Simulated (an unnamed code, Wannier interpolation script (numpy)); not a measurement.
**HfTc: cost and accuracy of the Hall conductivities**

Aim: repeat the whole chain for HfTc with tighter settings, and see what each step buys.

Program: the unnamed code. Level of theory: PBE, plane waves, spinors with spin–orbit coupling; Wannier interpolation. Results are calculated unless marked as measured.

Most raw output is cut from this account.

### Step 1. The structure

Symmetry: Pm-3m, No. 221, cubic system. Conventional cell: a = 3.270 Å, b = 3.270 Å, c = 3.270 Å, α = 90.00°, β = 90.00°, γ = 90.00°. Nearest to Hf lie 8 Tc at 2.83 Å. Nearest to Tc lie 8 Hf at 2.83 Å. Farther neighbours are not listed.

The cell is taken from the Crystallography Open Database. 

### Step 2. Self-consistent run, the unnamed code

A spin Hall current needs spin–orbit coupling here, so the states are spinors from the start. The run fixes the density and the energy scale for the windows of the Wannier step. A path through the zone is solved too, as a test for the model.

input.yaml reads:

```yaml
crystal:
  lattice:
    - [3.27, 0.0, 0.0]
    - [0.0, 3.27, 0.0]
    - [0.0, 0.0, 3.27]
  atoms:
    - { symbol: Hf, position: [0.0, 0.0, 0.0] }
    - { symbol: Tc, position: [0.5, 0.5, 0.5] }
kpoints:
  mp_grid: { grid: [5, 5, 5] }
  band_path:
    path:
      - [0.0, 0.0, 0.0]
      - [0.0, 0.5, 0.0]
      - [0.5, 0.5, 0.0]
      - [0.0, 0.0, 0.0]
      - [0.5, 0.5, 0.5]
      - [0.0, 0.5, 0.0]
    npoints: 15
scf:
  occupations: { method: fermi_dirac, width: 0.05 }
  n_extra_bands: 27
  max_iter: 120
hamiltonian:
  xc: pbe
magnetization:
  noncollinear: true
  spin_orbit: true
output:
  write_bands: true
  eigenvalues: true
checkpoint:
  write: ck
```

The run is started by

```bash
dft run input.yaml --threads 4 --pin off --max-ram 9216MiB --backend cpu --events-out ev --progress --plain --runs-dir out
```

Run time: 5.2 s. Hardware: 4 threads of Intel Xeon Gold 6455B (Sapphire Rapids), shared host; peak memory 0.68 GiB.

Numbers from this step:

| Quantity | Value |
| --- | --- |
| Fermi energy | 21.34 eV |

The run, held to time reversal, converged; its Fermi energy lies at 21.34 eV on this program's zero.

### Step 3. Overlaps and projections

The dense sums are done on a tight-binding model made from this coarse mesh. The frozen window covers the Fermi energy, where the model has to be best; the outer window reaches high to give the trial orbitals states to project on.

Trial orbitals: Hf 6s, Hf 6p, Hf 5d, Tc 5s, Tc 5p and Tc 4d (36 spinor functions). The windows are counted from the Fermi energy of the run before: outer to 36.9 eV above it, frozen to 2.0 eV.

input.yaml, the sections that differ from step 2:

```yaml
kpoints:
  mp_grid: { grid: [5, 5, 5] }
checkpoint:
  read: ck
output:
  wannier:
    kmesh: [4, 4, 4]
    projections:
      - { species: Hf, l: s, shell: 6 }
      - { species: Hf, l: p, shell: 6 }
      - { species: Hf, l: d, shell: 5 }
      - { species: Tc, l: s, shell: 5 }
      - { species: Tc, l: p, shell: 5 }
      - { species: Tc, l: d, shell: 4 }
    seedname: w
    disentanglement: { window: [14.31, 58.27], frozen_window: [14.31, 23.34] }
# crystal, scf, hamiltonian, magnetization: as in step 2
```

It took 12 s on 4 threads; peak memory 0.89 GiB.

The run warns that some states missed the solver's threshold; the test on the path below shows whether that reached the model.

The run wrote the overlaps, projections and energies for the next step.

### Step 4. Interpolation on dense meshes

The spin Berry curvature peaks sharply where spin–orbit coupling splits states near the Fermi energy, so the sum is repeated on finer meshes, and a temperature smooths the occupation step.

A script picks the subspace from the projections, lowers the spread by a short descent, and takes spin and orbital operators from the orthonormalised projections. Pairs of states closer than 0.02 eV are damped in the spin and orbital sums (the key broadening serves the optics alone). Meshes are rounded to multiples of the Wannier mesh, and the results are averaged over the point group, which imposes its zeros and equalities. The tops of the windows are set anew from the energies on the Wannier mesh. 

berry.in reads:

```
seed = w
model = projections
fermi_energy = 21.33667
temperature = 300
threads = 4
electrons = 11
meshes = 24 24 24  52 52 52  76 76 76
reduce_mesh = true
outer_window = 14.31 57.80
frozen_window = 14.31 23.34
subspace_iterations = 15
spread_steps = 150
start = atomic
broadening = 0.05
bands_file = bands.tsv
path = 0 0 0  0 0.5 0  0.5 0.5 0  0 0 0  0.5 0.5 0.5  0 0.5 0
check_window = 1.5
```

The run is started by

```bash
python berry.py berry.in
```

Run time: 27 s. Hardware: 4 threads; peak memory 0.36 GiB.

The model follows the run's bands within 1.5 eV of the Fermi energy to 36 meV r.m.s. and 168 meV at worst, inside the 50 and 400 meV that were set as limits.

On the meshes from coarse to fine the spin Hall component z:xy at 300 K reads -70, -70 and -71 (hbar/e) S/cm. The last step changes it by under 1 %, so at the Fermi energy the sum has settled for this model.

T = 300 K, mesh [76, 76, 76]. The spin Hall conductivity, z:xy = x:yz = y:zx by shift of the Fermi energy, zero at the neutral filling:

```
shift of the Fermi energy (eV)  spin Hall conductivity, z:xy = x:yz = y:zx ((hbar/e) S/cm)
                         -1.50                                                        -181
                         -1.35                                                        -294
                         -1.20                                                        -451
                         -1.05                                                        -614
                         -0.95                                                        -525
                         -0.80                                                         206
                         -0.65                                                         636
                         -0.50                                                         565
                         -0.35                                                        78.7
                         -0.20                                                       -81.6
                         -0.05                                                       -91.7
                          0.00                                                       -70.6
                          0.05                                                       -51.3
                          0.20                                                       -14.3
                          0.35                                                        24.3
                          0.50                                                        76.2
                          0.65                                                          68
                          0.80                                                        65.4
                          0.95                                                        74.5
                          1.05                                                        82.2
                          1.20                                                        96.2
                          1.35                                                         114
                          1.50                                                         142
```

### Step 5. The state with spin–orbit coupling, the unnamed code

The chain is run anew with the self-consistent mesh and the top of the frozen window raised together, so their effects aren't told apart.

input.yaml, the sections that differ from step 3:

```yaml
kpoints:
  mp_grid: { grid: [7, 7, 7] }
  band_path:
    path:
      - [0.0, 0.0, 0.0]
      - [0.0, 0.5, 0.0]
      - [0.5, 0.5, 0.0]
      - [0.0, 0.0, 0.0]
      - [0.5, 0.5, 0.5]
      - [0.0, 0.5, 0.0]
    npoints: 15
output:
  write_bands: true
  eigenvalues: true
checkpoint:
  write: ck
# crystal, scf, hamiltonian, magnetization: as in step 3
```

The run is started by

```bash
dft run input.yaml --threads 4 --pin off --max-ram 9216MiB --backend cpu --events-out ev --progress --plain --runs-dir out
```

Wall time 5.5 s (4 threads); peak memory 0.67 GiB; 20 s of CPU time.

Read from the output:

```
Fermi energy : 21.28 eV
```

The run, held to time reversal, converged; its Fermi energy lies at 21.28 eV on this program's zero.

Against the run before, the free energy moves by -28 meV an atom.

### Step 6. The Wannier set

The Wannier step is made anew for this run.

Trial orbitals: Hf 6s, Hf 6p, Hf 5d, Tc 5s, Tc 5p and Tc 4d (36 spinor functions). The windows are counted from the Fermi energy of the run before: outer to 36.9 eV above it, frozen to 3.0 eV.

input.yaml, the sections that differ from step 5:

```yaml
kpoints:
  mp_grid: { grid: [7, 7, 7] }
checkpoint:
  read: ck
output:
  wannier:
    kmesh: [4, 4, 4]
    projections:
      - { species: Hf, l: s, shell: 6 }
      - { species: Hf, l: p, shell: 6 }
      - { species: Hf, l: d, shell: 5 }
      - { species: Tc, l: s, shell: 5 }
      - { species: Tc, l: p, shell: 5 }
      - { species: Tc, l: d, shell: 4 }
    seedname: w
    disentanglement: { window: [14.31, 58.22], frozen_window: [14.31, 24.28] }
# crystal, scf, hamiltonian, magnetization: as in step 5
```

Elapsed: 11 s, on 4 threads; peak memory 0.89 GiB; 35 s of CPU time.

The run warns that some states missed the solver's threshold; the test on the path below shows whether that reached the model.

The run wrote the overlaps, projections and energies for the next step.

### Step 7. Berry-phase sums

The script again builds its own model from the overlaps and sums it.

berry.in: that of step 4 with these lines changed.

```diff
@@ -2,3 +2,3 @@
 model = projections
-fermi_energy = 21.33667
+fermi_energy = 21.28475
 temperature = 300
@@ -9,3 +9,3 @@
 outer_window = 14.31 57.80
-frozen_window = 14.31 23.34
+frozen_window = 14.31 24.28
 subspace_iterations = 15
```

The run is started by

```bash
python berry.py berry.in
```

Wall time 28 s (4 threads); peak memory 0.36 GiB.

Counting electrons on the dense mesh moves the Fermi energy by +31 meV from the typed one; the mesh and smearing of the self-consistent run and the miss of the model all enter. All sums of the script use the moved value.

The model follows the run's bands within 1.5 eV of the Fermi energy to 33 meV r.m.s. and 166 meV at worst, inside the 50 and 400 meV that were set as limits.

On the meshes from coarse to fine the spin Hall component z:xy at 300 K reads -76, -78 and -77 (hbar/e) S/cm. The last step changes it by under 1 %, so at the Fermi energy the sum has settled for this model.

### Step 8. Self-consistent run, the unnamed code

The chain is run anew with the self-consistent mesh, the Wannier mesh and the top of the frozen window raised together, so their effects aren't told apart.

input.yaml, the sections that differ from step 6:

```yaml
kpoints:
  mp_grid: { grid: [8, 8, 8] }
  band_path:
    path:
      - [0.0, 0.0, 0.0]
      - [0.0, 0.5, 0.0]
      - [0.5, 0.5, 0.0]
      - [0.0, 0.0, 0.0]
      - [0.5, 0.5, 0.5]
      - [0.0, 0.5, 0.0]
    npoints: 15
output:
  write_bands: true
  eigenvalues: true
checkpoint:
  write: ck
# crystal, scf, hamiltonian, magnetization: as in step 6
```

The run is started by

```bash
dft run input.yaml --threads 4 --pin off --max-ram 9216MiB --backend cpu --events-out ev --progress --plain --runs-dir out
```

Elapsed: 6.9 s, on 4 threads; peak memory 0.68 GiB; 26 s of CPU time.

Read from the output:

```
Fermi energy : 21.34 eV
```

The run, held to time reversal, converged; its Fermi energy lies at 21.34 eV on this program's zero.

Against the run before, the free energy moves by 2.0 meV an atom.

### Step 9. The Wannier set

Trial orbitals: Hf 6s, Hf 6p, Hf 5d, Tc 5s, Tc 5p and Tc 4d (36 spinor functions). The windows are counted from the Fermi energy of the run before: outer to 36.9 eV above it, frozen to 4.0 eV.

input.yaml, the sections that differ from step 8:

```yaml
kpoints:
  mp_grid: { grid: [8, 8, 8] }
checkpoint:
  read: ck
output:
  wannier:
    kmesh: [5, 5, 5]
    projections:
      - { species: Hf, l: s, shell: 6 }
      - { species: Hf, l: p, shell: 6 }
      - { species: Hf, l: d, shell: 5 }
      - { species: Tc, l: s, shell: 5 }
      - { species: Tc, l: p, shell: 5 }
      - { species: Tc, l: d, shell: 4 }
    seedname: w
    disentanglement: { window: [14.31, 58.28], frozen_window: [14.31, 25.34] }
# crystal, scf, hamiltonian, magnetization: as in step 8
```

Wall time 16 s (4 threads); peak memory 1.3 GiB; 46 s of CPU time.

The run wrote the overlaps, projections and energies for the next step.

### Step 10. Interpolation on dense meshes

berry.in reads:

```
seed = w
model = projections
fermi_energy = 21.34307
temperature = 300
threads = 4
electrons = 11
meshes = 25 25 25  50 50 50  75 75 75
reduce_mesh = true
outer_window = 14.31 58.17
frozen_window = 14.31 25.34
subspace_iterations = 15
spread_steps = 150
start = atomic
l_leaves_out = 2 5  # p shells of the metals
broadening = 0.1
bands_file = bands.tsv
path = 0 0 0  0 0.5 0  0.5 0.5 0  0 0 0  0.5 0.5 0.5  0 0.5 0
check_window = 1.5
```

The run is started by

```bash
python berry.py berry.in
```

Elapsed: 56 s, on 4 threads; peak memory 0.62 GiB; 2.4 min of CPU time.

The model follows the run's bands within 1.5 eV of the Fermi energy to 8.7 meV r.m.s. and 49 meV at worst, inside the 50 and 400 meV that were set as limits.

On the meshes from coarse to fine the spin Hall component z:xy at 300 K reads -38, -46 and -43 (hbar/e) S/cm. The last step changes it by about 7 %.

### Step 11. Trends

```
                             run  spin Hall conductivity ((hbar/e) S/cm)  miss along the path near the Fermi energy, r.m.s. (eV)  core-minutes
500 eV, SCF 5×5×5, Wannier 4×4×4                                     -71                                                  0.0361           3.0
500 eV, SCF 7×7×7, Wannier 4×4×4                                     -77                                                  0.0334           3.0
500 eV, SCF 8×8×8, Wannier 5×5×5                                     -43                                                 0.00871           5.2
```

The runs together, line z:xy. The spin Hall conductivity, z:xy by shift of the Fermi energy, zero at the neutral filling; values in (hbar/e) S/cm:

```
shift of the Fermi energy (eV)  500 eV, SCF 5×5×5, Wannier 4×4×4  500 eV, SCF 7×7×7, Wannier 4×4×4  500 eV, SCF 8×8×8, Wannier 5×5×5
                         -1.50                              -181                              -151                              -106
                         -1.40                              -267                              -248                              -193
                         -1.30                              -357                              -333                              -323
                         -1.20                              -451                              -428                              -404
                         -1.10                              -533                              -493                              -525
                         -1.00                              -630                              -614                              -607
                         -0.90                              -317                              -364                              -264
                         -0.80                               206                               148                               225
                         -0.65                               636                               606                               661
                         -0.55                               628                               632                               690
                         -0.45                               396                               401                               434
                         -0.35                              78.7                              50.8                               133
                         -0.25                             -58.5                             -75.3                             -18.3
                         -0.15                             -94.6                              -101                               -71
                         -0.05                             -91.7                             -98.2                             -64.1
                          0.00                             -70.6                             -77.2                             -43.3
                          0.05                             -51.3                             -55.9                             -25.6
                          0.15                             -25.3                             -26.5                               4.2
                          0.25                              -2.7                              -1.3                              36.5
                          0.35                              24.3                              28.5                              70.4
                          0.45                              56.3                              62.8                               108
                          0.55                              83.1                              85.7                               115
                          0.65                                68                              71.1                              96.3
                          0.80                              65.4                              67.6                              91.6
                          0.90                                71                              72.1                              95.9
                          1.00                              78.2                                78                               100
                          1.10                              86.5                              84.8                               106
                          1.20                              96.2                              92.6                               112
                          1.30                               108                               102                               122
                          1.40                               122                               114                               133
                          1.50                               142                               131                               150
```

### Step 12. Results

* spin Hall conductivity z:xy, 500 eV, SCF 5×5×5, Wannier 4×4×4: -71 (hbar/e) S/cm
* spin Hall conductivity z:xy, 500 eV, SCF 7×7×7, Wannier 4×4×4: -77 (hbar/e) S/cm
* spin Hall conductivity z:xy, 500 eV, SCF 8×8×8, Wannier 5×5×5: -43 (hbar/e) S/cm

**Reading.** From the first to the last of the runs compared the spin Hall conductivity goes from -71 to -43 (hbar/e) S/cm, at 1.8 times the cost; the last two still differ by 34, so even the tightest is not shown to be converged. The key l_leaves_out is set in some of the runs alone, so the orbital Hall values in their logs rest on different operators. Only the intrinsic part is computed; wherever there are carriers, scattering adds side-jump and skew parts of either sign.

[Logs and program files are shortened in this print: banners, set-up blocks, solver, clock and traceback lines can be left out without a mark of their own.]

[Logs are printed without paths, hosts, clocks, repeated set-up lines and the standing remarks that a program may print on its own settings, such as how far it seeks lower states.]

[Hosts, paths, dates, database ids (printed as entryN), source tags and the programs' standing remarks are cut or masked in the printed files.]

[Where a cell is said to come from a database of computed structures, the database is the Materials Project.]

[Lattice constants of own cells that a recipe calls measured were typed without a cited source.]
